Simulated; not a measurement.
# The substitutional impurity Be_Al in AlN (P6_3mc) at charge +1, part 2 of 2

How does the lattice of AlN (P6_3mc) respond to Be_Al at charge +1, and which states lie at the filling edge? The model is a cell of 72 host atoms with 1 Al taken out and 1 Be put in.

Plane-wave PAW DFT, r2SCAN; relaxation and single points of a defect supercell at fixed charge in a uniform background.

So far: The structure; Geometry, r2SCAN.

### Step 3. Single point on the relaxed structure

Level of this step: plane-wave PAW DFT, r2SCAN; single point of a charged defect supercell on the structure relaxed with r2SCAN; PAW set soft_1.

The relaxed structure is kept and the sampling changed to a 2×2×2 shifted mesh. This run also reports how far each state near the gap is spread.

The sampling is now a 2×2×2 shifted mesh.

The input, qp1.point/input.yaml:

```yaml
crystal:
  checkpoint: "../qp1.relax.run"
  host: checkpoint
total_charge: 1
basis:
  ecutwfc: 500
  xc_grid: 2
hamiltonian:
  xc: r2scan
  pseudopotentials: { kind: paw, paw: { folder: soft_1 } }
kpoints:
  mp_grid: { grid: [2, 2, 2], shift: [0.5, 0.5, 0.5] }
scf:
  occupations: { method: fermi_dirac, width: 0.01 }
  max_iter: 60
output:
  forces: true
  eigenvalues: true
  charged_corrections:
    epsilon: [4.49, 4.49, 4.72]
    static_epsilon: [8.15, 8.15, 9.65]
    defect_position: [0.444444, 0.555556, 0.499602]
  eigenstates: { localisation: true }
  populations: true
  band_densities: [{ bands: [v1, v1] }, { bands: [c1, c1] }]
  write_density: true
  write_potential: true
  volumetric_format: npy
checkpoint:
  read: "../qp1.relax.run"
  write: "../qp1.point.run"
  compress: false
  write_wavefunctions: false
  write_every: 100000
```

The run is started by

```bash
> dft run input.yaml --threads 4 --pin off --max-ram 7536MiB --backend cpu --events-out ev --progress --plain --runs-dir out
```

Numbers of over 12 decimals in the logs are rounded to 6 here.

Output:

```text
[...]
crystal.checkpoint: the structure is that of <dir>, a `relax` run, at its step 7: its result, under r2scan at a charge of 1 e; 72 atoms read, 0 with a starting moment; crystal.structure_sha256 for this input is
[...]
Crystal: 72 atoms, lattice volume = 748.907 Å³
Basis set: ecut = 500 eV, 18913 PW (Γ), exchange–correlation on 144×144×150 points (8 copies of the dense FFT grid, shifted against one another)
Bands: 215, of which v1, the nominal top of the filled ones, is band 143 counted from 1 (142 counted from 0)
Symmetry: 1 space group operations
[...]
k-points: 4 of 8 (time reversal used)
[...]
Stability of the state it starts from, as read at its close in the unpolarized treatment: not read negative (Ritz values of 1 − χ₀K, real part plus size of imaginary part, from 0.99 to 1.2, by its mixing steps under no symmetry)
[...]
SCF iter   9: F=-32981.419302 eV  HF=-32981.419302 eV  |F-HF|=7.28e-9  |Δ(HF+E_count)|=   5.34e-8  Δρ=2.14e-6  dr2=2.90e-8  dr2_τ=1.77e-9  ethr=3.50e-11  ⟨swp⟩=8.0  Hψ=5068  notcnv=0
SCF 1 converged in 9 iterations: F = -32981.419302 eV  dr2 = 2.90e-8
[...]
SCF converged after 9 iterations
Free energy (F): -32981.419302 eV
[...]
Internal energy: -32981.419257 eV  (E = F + TS)
E sigma→0 (E₀):  -32981.419279 eV
Entropy (-TS):   -0.000045 eV (-0.001 meV/atom)
Fermi energy:    6.641265 eV
[...]
--- Forces (eV/Å), atoms counted from 1 ---
  atom   1  Al     0.06387788    -0.00851759    -0.01583412
  atom   2  Al    -0.00771115     0.04274880     0.00762082
  [... 6 atoms left out ...]
  atom   9  Al     0.07506300     0.02082966    -0.03039240
  [... 1 atom left out ...]
  atom  11  N     -0.01053089    -0.07036807    -0.01838266
  [... 1 atom left out ...]
  atom  13  Al     0.10392324     0.04444705     0.02759156
  [... 19 atoms left out ...]
  atom  33  Al     0.06207969     0.02921784     0.01361219
  atom  34  Be    -0.03603089     0.08514883     0.02339339
  atom  35  N      0.03723290    -0.08137649    -0.02302433
  [... 1 atom left out ...]
  atom  37  Al    -0.00086470     0.03313164    -0.00348856
  [... 2 atoms left out ...]
  atom  40  N     -0.04587687    -0.00206595     0.04084238
  atom  41  Al     0.03071055    -0.01557831     0.02632193
  [... 1 atom left out ...]
  atom  43  N      0.07237578    -0.05541203    -0.04962504
  [... 29 atoms left out ...]
  max |Σ_I F_I| component: 7.74e-3 eV/Å
[...]
F Makov-Payne    = n/a  (the rows are of the electrons' constant alone; dft place-levels tells what screens the charge)
[...]
--- Band table (eV) ---
[...]
[... further k-points left out ...]
--- Löwdin populations: 72 sites ---
  site symbol       q [e]
     0     Al      1.8577
     1     Al      1.8676
  [... 6 atoms left out ...]
     8     Al      1.8845
  [... 1 atom left out ...]
    10      N      6.1556
  [... 1 atom left out ...]
    12     Al      1.8607
  [... 19 atoms left out ...]
    32     Al      1.8847
    33     Be      0.4177
    34      N      6.1531
  [... 1 atom left out ...]
    36     Al      1.8608
  [... 2 atoms left out ...]
    39      N      5.8651
    40     Al      1.8845
  [... 1 atom left out ...]
    42      N      6.1498
  [... 29 atoms left out ...]
  spilling = 0.008801 (of n_electrons = 286.000000)
--- Band densities, each state counted as filled ---
  window                                       electrons  max residual (eV)  cut levels
  bands: [v1, v1]                               2.000000             3.0e-9           0
  bands: [c1, c1]                               2.000000             1.8e-5           0
```

Elapsed: 97 s, on 4 threads of Intel Xeon Platinum 8259CL at 2.50GHz (Skylake/Cascade Lake), shared host; peak memory 4 GiB; 5.7 min of CPU time.

In the SCF lines HF is the Harris–Foulkes energy and dr2 the Hartree energy of the density residual, in eV; the loop may stop once dr2 is under the threshold and the program's other checks hold. Hψ counts applications of the Hamiltonian.

Under r2SCAN at a 2×2×2 shifted mesh the largest force component on this structure is 0.10 eV/Å, so it isn't at rest in these settings.

States next to the filling edge at the first k-point, on the run's own zero (eigenstates.tsv). The participation number counts the atoms that a state is spread over, of 72; bands count from 0.

| spin | band | energy (eV) | occupation | participation | largest share on | share |
| --- | --- | --- | --- | --- | --- | --- |
| both | 137 | 6.185 | 2.00 | 29.0 | N40 | 0.09 |
| both | 138 | 6.213 | 2.00 | 43.2 | N59 | 0.04 |
| both | 139 | 6.253 | 2.00 | 37.5 | N35 | 0.07 |
| both | 140 | 6.421 | 2.00 | 37.3 | N43 | 0.06 |
| both | 141 | 6.451 | 2.00 | 37.3 | N27 | 0.04 |
| both | 142 | 6.520 | 2.00 | 36.8 | N51 | 0.05 |
| both | 143 | 6.749 | 0.00 | 10.1 | N40 | 0.28 |
| both | 144 | 12.756 | 0.00 | 67.8 | Al57 | 0.02 |
| both | 145 | 12.812 | 0.00 | 65.0 | Al70 | 0.03 |
| both | 146 | 12.924 | 0.00 | 68.4 | N51 | 0.02 |
| both | 147 | 13.048 | 0.00 | 63.1 | Al54 | 0.03 |

Under r2SCAN at the first k-point of a 2×2×2 shifted mesh, the highest filled state is spread over 37 of 72 atoms, and the lowest empty one, 0.23 eV above it, is spread over 10 of 72 atoms.

Löwdin populations of the atoms near the centre, and their excess over far atoms of the same element, which can also hold differences between inequivalent host sites (the log counts sites from 0):

| atom | distance from the centre (Å) | electrons | excess |
| --- | --- | --- | --- |
| Be34 | 0.29 | 0.418 | - |
| N11 | 1.80 | 6.156 | 0.107 |
| N35 | 1.80 | 6.153 | 0.105 |
| N43 | 1.82 | 6.150 | 0.102 |
| N40 | 2.05 | 5.865 | -0.183 |
| Al9 | 3.05 | 1.884 | 0.028 |
| Al33 | 3.05 | 1.885 | 0.028 |
| Al41 | 3.06 | 1.885 | 0.028 |

Smooth density of the highest filled band in the ac plane at fractional y = 0.556, through the centre, with atoms of Al and N and Be within 0.45 Å of it.

Ten steps, logarithmic in the rise over the least value, from '0' (0.00 × 1e-2 Å⁻³) to '9' (3.46 × 1e-2 Å⁻³), each cell a mean:
```
32000234431000134320001344
31000134431000134320001244
21000123320000022210001233
10000012212222111100000122
01222111134654210112221110
24564210147986310235653210
35776310147986310257875310
25776310147996310257875200
25775310136875310246764100
03453211124553200124542100
21221233332221123322211222
43001356653111246641012345
64101467765211478763002466
53101367764211478763001466
42000246642000356642001355
21000134320000134320001233
01222122100000111112221111
13554310012122210245553210
35776420135555311357775311
35776310246665311367875310
24675310124333200246664200
13443100001001000124432100
11121111100000000011211121
21000223320000112210001333
```
Columns run along a (9.3 Å), rows up along c (10.0 Å). Atoms in or near the plane, at fractional coordinates: Al at (0.11, 0.50), N at (0.11, 0.19), Al at (0.11, 0.00), N at (0.11, 0.69), Be at (0.44, 0.47), N at (0.45, 0.19), Al at (0.44, 0.00), N at (0.45, 0.71), Al at (0.78, 0.50), N at (0.78, 0.19), Al at (0.78, 0.00), N at (0.78, 0.69).

Smooth density of the lowest empty band in the ac plane at fractional y = 0.556, through the centre, with atoms of Al and N and Be within 0.45 Å of it.

Values in Å⁻³, 13 rows by 16 columns, each cell a mean:
```
0.00 0.00 0.00 0.00 0.00 0.00 0.00 0.00 0.00 0.00 0.00 0.00 0.00 0.00 0.00 0.00
0.00 0.00 0.00 0.00 0.00 0.00 0.00 0.00 0.00 0.00 0.00 0.00 0.00 0.00 0.00 0.00
0.00 0.00 0.00 0.00 0.00 0.01 0.08 0.14 0.04 0.00 0.00 0.00 0.00 0.00 0.00 0.00
0.00 0.01 0.01 0.00 0.00 0.01 0.15 0.39 0.04 0.00 0.00 0.00 0.02 0.01 0.00 0.00
0.00 0.02 0.01 0.00 0.00 0.01 0.17 0.36 0.06 0.00 0.00 0.00 0.02 0.01 0.00 0.00
0.00 0.00 0.00 0.00 0.00 0.00 0.02 0.03 0.01 0.00 0.00 0.00 0.00 0.00 0.00 0.00
0.00 0.00 0.00 0.00 0.01 0.00 0.00 0.00 0.00 0.01 0.00 0.00 0.00 0.00 0.00 0.00
0.00 0.00 0.00 0.00 0.00 0.00 0.00 0.00 0.00 0.00 0.00 0.00 0.00 0.00 0.00 0.00
0.00 0.00 0.00 0.00 0.00 0.00 0.00 0.00 0.00 0.00 0.00 0.00 0.00 0.00 0.00 0.00
0.00 0.02 0.01 0.00 0.00 0.00 0.01 0.02 0.00 0.00 0.00 0.00 0.02 0.01 0.00 0.00
0.00 0.02 0.02 0.00 0.00 0.00 0.01 0.03 0.00 0.00 0.00 0.01 0.03 0.01 0.00 0.00
0.00 0.01 0.01 0.00 0.00 0.00 0.01 0.02 0.00 0.00 0.00 0.00 0.01 0.01 0.00 0.00
0.00 0.00 0.00 0.00 0.00 0.00 0.00 0.00 0.00 0.00 0.00 0.00 0.00 0.00 0.00 0.00
```
Columns run along a (9.3 Å), rows up along c (10.0 Å). Atoms in or near the plane, at fractional coordinates: Al at (0.11, 0.50), N at (0.11, 0.19), Al at (0.11, 0.00), N at (0.11, 0.69), Be at (0.44, 0.47), N at (0.45, 0.19), Al at (0.44, 0.00), N at (0.45, 0.71), Al at (0.78, 0.50), N at (0.78, 0.19), Al at (0.78, 0.00), N at (0.78, 0.69).

Electrostatic potential energy in the ac plane at fractional y = 0.556, through the centre, with atoms of Al and N and Be within 0.45 Å of it. With pseudopotentials it is smooth inside the atoms' cores, unlike the true potential.

Ten even steps from '_' (-36 eV) to '@' (11 eV), each cell a mean:
```
##**%%@@####@@@@@@####@@%%**##@@@@%%**##@@%%**%%@@@@
%%##******%%@@@@@@%%******##%%@@@@@@##******##@@@@@@
@@@@%%%%%%@@@@@@@@@@%%%%%%@@@@@@@@@@@@%%%%%%@@@@@@@@
@@@@@@@@@@@@@@@@@@@@@@@@@@@@@@@@@@@@@@@@@@@@@@@@@@@@
@@@@@@@@@@@@%%%%%%@@@@@@@@@@@@%%%%%%@@@@@@@@@@%%%%%%
%%%%####%%%%######%%**--==##%%####%%%%%%**%%%%%%####
%%++..__==%%####%%%%::____++%%####%%##::__::##%%####
@@++____::%%@@%%@@%%==__..**@@@@%%@@##..__..##@@%%%%
@@%%====##@@@@@@@@@@%%**##@@@@@@@@@@@@++--++@@@@@@@@
@@%%####%%@@@@@@@@@@@@@@@@@@@@@@@@@@%%######@@@@@@@@
%%****##**##@@@@@@@@%%##%%@@@@@@@@%%****##**##@@@@@@
##**@@@@%%**@@@@@@%%++::--##@@@@@@%%**@@@@%%**%%@@@@
%%**%%@@##**@@@@@@%%--__..++%%@@@@%%**%%@@##**%%@@@@
@@##******%%@@@@@@%%**--==##@@@@@@@@##******%%@@@@@@
@@@@%%%%%%@@@@@@@@@@%%%%%%@@@@@@@@@@@@%%%%%%@@@@@@@@
@@@@@@@@@@@@@@@@@@@@@@@@@@@@@@@@@@@@@@@@@@@@@@@@@@@@
@@@@@@@@@@@@%%##%%@@@@@@@@@@%%%%%%%%@@@@@@@@@@%%%%%%
%%%%##**%%%%##**##%%%%####%%%%##**%%%%##**##%%%%####
%%**..__--%%%%##%%%%==__..**%%####%%##::__::##%%####
@@++____::%%@@%%@@%%::____++@@%%%%@@##..__..##@@%%@@
@@%%====##@@@@@@@@@@**--==%%@@@@@@@@@@++--**@@@@@@@@
@@%%####%%@@@@@@@@@@%%####%%@@@@@@@@%%######%%@@@@@@
%%**####**##@@@@@@##**##****%%@@@@%%##**##****%%@@@@
##**@@@@##**@@@@%%**##@@@@**##@@@@%%**%%@@%%**%%@@@@
```
Columns run along a (9.3 Å; values clipped at the 3rd and 97th percentile), rows up along c (10.0 Å). Atoms in or near the plane, at fractional coordinates: Al at (0.11, 0.50), N at (0.11, 0.19), Al at (0.11, 0.00), N at (0.11, 0.69), Be at (0.44, 0.47), N at (0.45, 0.19), Al at (0.44, 0.00), N at (0.45, 0.71), Al at (0.78, 0.50), N at (0.78, 0.19), Al at (0.78, 0.00), N at (0.78, 0.69).

From the caveats of place-levels on the r2SCAN run of this state at a 2×2×2 shifted mesh, each cut to its opening words:

- charge +1: it parts from the run at its places by a charge that spreads by about 1.9 Å along one vector (1.7 Å or more is wide), by the spins about the atoms, where the [...]

### Step 4. Summary of results

* charge: +1
* total moment: none, the run has no spin polarisation
* energy over the lowest state of this charge, uncorrected: 0.11 eV
* energy gained in the first finished relaxation of this state as set up: 2.11 eV, from the randomly displaced start
* largest displacement from the ideal sites: 0.28 Å
* neighbours of Be34: N 1.73, N 1.74, N 1.75, N 2.34, N 2.80, Al 2.82, Al 2.82, Al 2.83 Å
* move of Be34 off its site: 0.29 Å
* highest filled state at the first k-point: spread over 37 of 72 atoms
* lowest empty state at the first k-point: 0.23 eV above it, spread over 10 of 72 atoms

What this shows: At charge +1 the cell relaxes by 2.11 eV from its start (a figure that depends in part on that start) in its first finished relaxation; after the last one (r2SCAN) atoms stand up to 0.28 Å from the ideal sites; at the first k-point the highest filled state is spread over 37 of 72 atoms and the lowest empty one lies 0.23 eV above it. place-levels (r2SCAN) holds charge +1 at 2 μB (lowest) and 0 μB (0.11 eV over the lowest), and puts (+1/0) at -0.08 eV (with band filling) above the valence top, with a gap of 4.88 eV. Another run of this charge, with another spin or start, lies 0.11 eV lower under r2SCAN at a 2×2×2 shifted mesh, a margin that sampling or further relaxation can turn. The energy fell by 2.107 eV from the randomly displaced start; against the sites as typed, Be34 ends farthest off, by 0.28 Å, once the mean shift is taken out. Limits: r2SCAN makes the gap too small and tends to spread out bound carriers; force components of up to 0.10 eV/Å remain in a run at the final settings.

[Logs are printed without paths, hosts, clocks, repeated set-up lines and the standing remarks that a program may print on its own settings, such as how far it seeks lower states.]

[Hosts, paths, dates, database ids (printed as entryN), source tags and the programs' standing remarks are cut or masked in the printed files.]

[A defect's name tells the site on which it was built; relaxed atoms can leave that site.]

[For some hosts the program warned that the k-mesh of the response run may be too coarse for force constants and the static dielectric constant; such warnings are not shown here.]
